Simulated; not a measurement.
**GaN (F-43m): Mg_Ga, q = −1**

One charge state (−1) of a substitutional impurity in GaN (F-43m), run in a cell of 54 host atoms with 1 Ga taken out and 1 Mg put in.

Program: an electronic-structure code. Level of theory: plane-wave PAW DFT, r2SCAN and HSE06; relaxation and single points of a defect supercell at fixed charge in a uniform background. Results are calculated unless marked as measured.

## Step 1: Starting point

The cell holds 54 atoms: 26 Ga, 27 N and 1 Mg. Cell: a = 9.542 Å, b = 9.542 Å, c = 9.542 Å, α = 60.0°, β = 60.0°, γ = 60.0°. It derives from GaN (space group F-43m). Nearest the centre at fractional (0.333, 0.667, 0.667): Mg35 at 0.00 Å, N36 at 1.95 Å, N34 at 1.95 Å, N30 at 1.95 Å, N18 at 1.95 Å, Ga5 at 3.18 Å, Ga13 at 3.18 Å, Ga17 at 3.18 Å. The cell carries charge −1.

Structure file:

```xyz
54
Lattice="0.0000 6.7473 6.7473 6.7473 0.0000 6.7473 6.7473 6.7473 0.0000" Properties=species:S:1:pos:R:3 pbc="T T T"
Ga    0.0000    0.0000    0.0000
N     1.1245    1.1245    1.1245
Ga    2.2491    2.2491    0.0000
N     3.3736    3.3736    1.1245
Ga    4.4982    4.4982    0.0000
N     5.6227    5.6227    1.1245
Ga    2.2491    0.0000    2.2491
N     3.3736    1.1245    3.3736
Ga    4.4981    2.2491    2.2491
N     5.6228    3.3736    3.3736
Ga    6.7473    4.4982    2.2491
N     7.8719    5.6227    3.3736
Ga    4.4982    0.0000    4.4982
N     5.6227    1.1245    5.6227
Ga    6.7473    2.2491    4.4982
N     7.8719    3.3736    5.6227
Ga    8.9964    4.4982    4.4982
N    10.1209    5.6227    5.6227
Ga    0.0000    2.2491    2.2491
N     1.1245    3.3736    3.3736
Ga    2.2491    4.4981    2.2491
N     3.3736    5.6228    3.3736
Ga    4.4982    6.7473    2.2491
N     5.6227    7.8719    3.3736
Ga    2.2491    2.2491    4.4981
N     3.3736    3.3736    5.6228
Ga    4.4981    4.4981    4.4981
N     5.6228    5.6228    5.6228
Ga    6.7473    6.7473    4.4981
N     7.8719    7.8719    5.6228
Ga    4.4982    2.2491    6.7473
N     5.6227    3.3736    7.8719
Ga    6.7473    4.4981    6.7473
N     7.8719    5.6228    7.8719
Mg    8.9964    6.7473    6.7473
N    10.1209    7.8719    7.8719
Ga    0.0000    4.4982    4.4982
N     1.1245    5.6227    5.6227
Ga    2.2491    6.7473    4.4982
N     3.3736    7.8719    5.6227
Ga    4.4982    8.9964    4.4982
N     5.6227   10.1209    5.6227
Ga    2.2491    4.4982    6.7473
N     3.3736    5.6227    7.8719
Ga    4.4981    6.7473    6.7473
N     5.6228    7.8719    7.8719
Ga    6.7473    8.9964    6.7473
N     7.8719   10.1209    7.8719
Ga    4.4982    4.4982    8.9964
N     5.6227    5.6227   10.1209
Ga    6.7473    6.7473    8.9964
N     7.8719    7.8719   10.1209
Ga    8.9964    8.9964    8.9964
N    10.1209   10.1209   10.1209
```

Known beforehand: the electronic dielectric constant, 6.00, and the static one, 10.56, computed on the host (DFPT, PBEsol).

The cell's shortest repeat is 9.5 Å.

## Step 2: Relaxing the atoms, r2SCAN

Each atom starts 0.05 Å or so off its site in a random direction: a symmetric start keeps its symmetry, and would miss off-centre moves and Jahn–Teller distortions. Forces are taken on a 2×2×2 shifted mesh. The cell holds 1 electron more than the neutral one, with a uniform background that keeps it neutral on the whole.

The input, qm1.relax/input.yaml:

```yaml
crystal:
  lattice:
    - [0.0, 2.24909695, 2.24909695]
    - [2.24909695, 0.0, 2.24909695]
    - [2.24909695, 2.24909695, 0.0]
  atoms:
    - { symbol: Ga, position: [0.0, 0.0, 0.0] }
    - { symbol: "N", position: [0.25, 0.25, 0.25] }
  supercell: [3, 3, 3]
  defects: [{ substitution: { at: 34, symbol: Mg } }]
total_charge: -1
basis:
  ecutwfc: 500
  xc_grid: 2
hamiltonian:
  xc: r2scan
  pseudopotentials: { kind: paw, paw: { folder: soft_1 } }
kpoints:
  mp_grid: { grid: [2, 2, 2], shift: [0.5, 0.5, 0.5] }
scf:
  occupations: { method: fixed }
  max_iter: 80
output:
  forces: true
  charged_corrections:
    epsilon: 6.0
    static_epsilon: 10.56
    defect_position: [0.333333, 0.666667, 0.666667]
relax:
  f_tol: 0.02
  max_steps: 60
  random_displacement: { amplitude: 0.05, seed: 9600 }
checkpoint:
  write: "../qm1.relax.run"
  compress: false
  write_wavefunctions: true
  write_every: 100000
```

Launch:

```sh
> dft run input.yaml --threads 32 --pin off --max-ram 84787MiB --backend cuda --events-out ev --progress --plain --runs-dir out --max-vram 78GiB
```

Numbers of over 12 decimals in the logs are rounded to 6 here.

What it wrote:

```text
[... repeated set-up lines and file paths are left out, and long positions are rounded to six places ...]
Engine: dft, aarch64-unknown-linux-gnu
Pseudopotentials: kind: paw
Pseudopotential: Ga, paw, valence charge 13, recommended cutoff 500 eV (meta_gga), soft_1/Ga.paw
Pseudopotential: N, paw, valence charge 5, recommended cutoff 500 eV (meta_gga), soft_1/N.paw
Pseudopotential: Mg, paw, valence charge 10, recommended cutoff 500 eV (meta_gga), soft_1/Mg.paw
Functional definition: r2SCAN
  parameter k0 = 0.174
  parameter k1 = 0.065
  parameter a1 = 4.9479
  exchange = r2scan_x(k0 = k0, k1 = k1, a1 = a1)
  correlation = r2scan_c
[...]
Crystal: 54 atoms, lattice volume = 614.353 Å³
Basis set: ecut = 500 eV, 15593 PW (Γ), exchange–correlation on 144×144×144 points (8 copies of the dense FFT grid, shifted against one another)
Bands: 296, of which v1, the nominal top of the filled ones, is band 242 counted from 1 (241 counted from 0)
Symmetry: 1 space group operations
k-points: 4 of 8 (time reversal used)
Non-local potential: Ga, projectors of the file, l = 0: 2, l = 1: 2, l = 2: 3, l = 3: 1
Non-local potential: N, projectors of the file, l = 0: 2, l = 1: 2, l = 2: 1
Non-local potential: Mg, projectors of the file, l = 0: 3, l = 1: 2, l = 2: 1
PAW form: soft (Blöchl's): semilocal exchange-correlation on the pseudo side does not see the compensation charge
PAW frozen core: Ga, regenerated for the run's functional (the file was generated under x = pbe(κ = 0.804, μ = 0.219515), c = pbe(β = 0.066725))
PAW frozen core: N, regenerated for the run's functional (the file was generated under x = pbe(κ = 0.804, μ = 0.219515), c = pbe(β = 0.066725))
PAW frozen core: Mg, regenerated for the run's functional (the file was generated under x = pbe(κ = 0.804, μ = 0.219515), c = pbe(β = 0.066725))
PAW one-centre angular grid: Ga, 590 points (default); XC on 160 Gauss nodes
PAW one-centre angular grid: N, 302 points (default); XC on 160 Gauss nodes
PAW one-centre angular grid: Mg, 302 points (default); XC on 224 Gauss nodes
Initial density: superposition of atomic densities (chi_scale 0.1, normalization cell, long waves kept (reshape's long-wave potential 0.06 eV rms))
Initial wavefunctions: pseudopotential atomic-orbital guess
[...]
Functional: x = r2scan, c = r2scan; τ floored in thin density (d = 2e-4 eV/Å³)
SCF iter   1: F=—  HF=-110897.936154 eV  |Δ(HF+E_count)|=         —  Δρ=1.11e-1  dr2=6.78e1  dr2_τ=8.04e0  Hψ=3136
preconditioner: auto → Resta (q_TF=auto, 2.622 Å⁻¹)  ε∞=4.4  [insulator: Δε(μ)=3.306 eV  Ē_g=17.608 eV  n_scr=168 (ndim 8)  ℏωp=32.7 eV  f_vac=0.000  ε∞_Penn≈4.4]
SCF iter   2: F=—  HF=-110884.642536 eV  |Δ(HF+E_count)|=    1.33e1  Δρ=5.01e-2  dr2=9.13e0  dr2_τ=1.05e0  Hψ=2272
[...]
SCF iter   8: F=-110885.918684 eV  HF=-110885.918674 eV  |Δ(HF+E_count)|=   3.21e-5  Δρ=4.64e-5  dr2=8.44e-6  dr2_τ=6.37e-7  Hψ=4119
SCF 1 converged in 8 iterations: F = -110885.918684 eV  dr2 = 8.44e-6
  greatest PAW one-centre occupation: 1.000 electrons in one spin orbital (limit 2), on the Mg atom at site 34 (counted from 0), in its partial waves of l = 0
relax step   1: F+E_penalty+E_count = -110885.91868415 eV  Δ(F+E_penalty+E_count) = +0.000e0 eV  max|allowed force component| = 2.596e0 eV/Å  Δτ_max = 0.0000 Å  (8 SCF iters, dr2 threshold 1.00e-5 eV, accepted)
[... the SCF cycles and remarks between the steps are left out from here to the last step ...]
relax step   2: F+E_penalty+E_count = -110887.21261553 eV  Δ(F+E_penalty+E_count) = -1.294e0 eV  max|allowed force component| = 1.264e0 eV/Å  Δτ_max = 0.0556 Å  (6 SCF iters, dr2 threshold 1.00e-4 eV, accepted)
relax step   3: F+E_penalty+E_count = -110887.66644939 eV  Δ(F+E_penalty+E_count) = -4.538e-1 eV  max|allowed force component| = 4.760e-2 eV/Å  Δτ_max = 0.0482 Å  (6 SCF iters, dr2 threshold 9.99e-5 eV, accepted)
relax step   4: F+E_penalty+E_count = -110887.66645529 eV  Δ(F+E_penalty+E_count) = -5.902e-6 eV  max|allowed force component| = 4.736e-2 eV/Å  Δτ_max = 0.0000 Å  (4 SCF iters, accepted)
[...]
SCF iter   1: F=—  HF=-110887.665022 eV  |Δ(HF+E_count)|=         —  Δρ=3.09e-4  dr2=3.76e-4  dr2_τ=1.64e-3  Hψ=2664
[...]
SCF iter   6: F=-110887.667153 eV  HF=-110887.667153 eV  |Δ(HF+E_count)|=   5.73e-9  Δρ=1.96e-6  dr2=2.10e-8  dr2_τ=1.98e-9  Hψ=3992
SCF 5 converged in 6 iterations: F = -110887.667153 eV  dr2 = 2.10e-8
relax step   5: F+E_penalty+E_count = -110887.66715280 eV  Δ(F+E_penalty+E_count) = -6.975e-4 eV  max|allowed force component| = 1.562e-3 eV/Å  Δτ_max = 0.0045 Å  (6 SCF iters, accepted)
[...]
NSCF: frozen V_eff on 4 k-points
the band table was solved once a step of the walk had ended and its energy, with any forces and stress, was formed, with the checks that follow a solve (5171 applications of the Hamiltonian). They found nothing against the state; [...]
[...]
iter 1 solved again at ethr=3.85e-12 eV; its pass at ethr=3.10e-3 eV (dr2=1.86e-8 eV) is discarded
SCF iter   1: F=—  HF=-110887.667153 eV  |Δ(HF+E_count)|=         —  Δρ=1.96e-6  dr2=2.10e-8  dr2_τ=1.98e-9  Hψ=4264
[...]
SCF iter   2: F=-110887.667153 eV  HF=-110887.667153 eV  |Δ(HF+E_count)|=   9.11e-9  Δρ=7.12e-7  dr2=3.42e-9  dr2_τ=3.95e-10  Hψ=3119
SCF 6 converged in 2 iterations: F = -110887.667153 eV  dr2 = 3.42e-9
[...]
NSCF: frozen V_eff on 4 k-points
the band table was solved once a step of the walk had ended and its energy, with any forces and stress, was formed, with the checks that follow a solve (3917 applications of the Hamiltonian). They found nothing against the state; [...]
SCF converged after 2 iterations
Free energy (F): -110887.667153 eV
Harris-Foulkes:  -110887.667153 eV  (|F-HF|=5.53e-10)
Internal energy: -110887.667153 eV  (E = F + TS)
E sigma→0 (E₀):  -110887.667153 eV
Fermi energy:    9.358272 eV
--- Per-component energies (eV) ---
  E_band       = -729.686654
  E_kinetic    = 6472.589944
  E_local      = -38622.708561  (includes V_loc(G=0)·N_el)
  E_nonlocal   = -1148.287307
  E_hartree    = 23986.400380
  E_xc         = -3109.470975
  E_vxc        = -3779.227522  (∫ρ·V_xc dr)
  E_paw        = -56110.395169  (= ΣΔE_a)
  E_vpaw       = -11831.775301  (= ΣTr[D̂ρ^β])
  E_aug_tail   = 0.000455  (compensation charges beyond the density's cutoff)
  E_vtau       = 206.921822  (kinetic-family band-sum trace: ∫τ·v_τ [+ j·A + Jᵃ·Aᵃ] dr)
  E_ewald      = -42337.991763
  E_core_change = -17.804157  (= ΣΔE_core)
  E_smearing   = -0.000000  (= −TS)
  E_closure    = -0.000000  (closes the sum)
  E_deformation_potential = -17.990634  (in the stress; not in F)
  Σ components = -110887.667153   (vs F -110887.667153, Δ=0.00e0)
--- Forces (eV/Å), atoms counted from 1 ---
  atom   1  Ga    -0.00104600    -0.00003905    -0.00011870
  atom   2  N      0.00018665    -0.00025251    -0.00050092
  [... 2 atoms left out ...]
  atom   5  Ga    -0.00103617     0.00140606    -0.00122357
  [... 1 atom left out ...]
  [... 48 more lines of this table ...]
  max |Σ_I F_I| component: 1.01e-2 eV/Å
--- Charged-cell corrections in eV (Makov–Payne, q = -1.000 e, ε = 10.560) ---
  F (periodic)     = -110887.667153  (uncorrected; the corrections below are reported, never added to it)
  E_corr1          = +0.231646  (monopole, q²α_M/2εL)
  F Makov-Payne    = -110887.435507  (F + E_corr1; no measured alignment; for a localised charge, not one spread in a band: unchecked)
  no potential alignment in this run, which stands beside a crystal: run the host's input off dft write-host-input, and read the two finished runs by dft place-levels (neither reads a slab, a wire or a sheet, whose cell leaves a vacuum)
--- Band table (eV) ---
  k-point 0: bands = ["-65.8318", "-30.9506", "-30.9505", "-30.9504", "-7.3477", "-6.8785", "-6.6960", "-6.6921", "-6.6921", "-6.5876", [... rest cut ...]
  k-point 1: bands = ["-65.8318", "-30.9506", "-30.9505", "-30.9504", "-7.1688", "-7.0015", "-6.8642", "-6.7605", "-6.7197", "-6.5927", [... rest cut ...]
--- Relaxed structure (5 steps of the walk, 5 accepted, 0 SCFs on fresh bases) ---
  F+E_penalty+E_count = -110887.66715280 eV   max|allowed force component| = 1.562e-3 eV/Å
  atoms:
    - { symbol: Ga, position: [0.001138, 0.000100, -0.001012] }
    - { symbol: N, position: [0.084084, 0.083860, 0.082749] }
    [... 2 atoms left out ...]
    - { symbol: Ga, position: [0.000437, -0.001644, 0.667321] }
    [... 1 atom left out ...]
  [... 48 more lines of this table ...]
```

It took 6.3 s on 1 × NVIDIA GB200 with 32 threads of Arm Neoverse V2, shared host; peak memory 2.4 GiB.

Step by step:

```tsv
step	energy less that of the first step (eV)	largest force component (eV/Å)
1	0.0000	2.5956
2	-1.2939	1.2642
3	-1.7478	0.0476
4	-1.7478	0.0474
5	-1.7485	0.0016
```

The atoms that moved most (Å, from the sites as typed, ahead of the random displacement, the mean shift of all atoms taken out):

```tsv
atom	dx	dy	dz	length
N30	-0.042	0.043	-0.042	0.074
N34	-0.042	-0.042	0.042	0.074
N18	0.043	-0.042	-0.042	0.074
N36	0.042	0.042	0.042	0.073
Ga51	0.007	-0.017	-0.007	0.019
Ga31	-0.007	-0.007	0.017	0.019
Ga33	0.007	0.007	0.017	0.019
Ga25	-0.017	-0.007	0.007	0.019
```

The largest force component ends at 0.0016 eV/Å, within the tolerance of 0.02 eV/Å. The energy fell by 1.75 eV, counted from the randomly displaced start.

Neighbours of Mg35 at the end:

```tsv
atom	distance (Å)
N18	2.021
N30	2.021
N34	2.021
N36	2.021
Ga17	3.171
Ga13	3.171
Ga29	3.171
Ga5	3.171
Ga25	3.171
Ga33	3.171
Ga21	3.172
Ga31	3.172
Ga47	3.172
Ga23	3.172
Ga53	3.172
Ga51	3.172
```

(Continued in part 2 of 2.)

[Logs are printed without paths, hosts, clocks, repeated set-up lines and the standing remarks that a program may print on its own settings, such as how far it seeks lower states.]

[Hosts, paths, dates, database ids (printed as entryN), source tags and the programs' standing remarks are cut or masked in the printed files.]

[A defect's name tells the site on which it was built; relaxed atoms can leave that site.]

[For some hosts the program warned that the k-mesh of the response run may be too coarse for force constants and the static dielectric constant; such warnings are not shown here.]
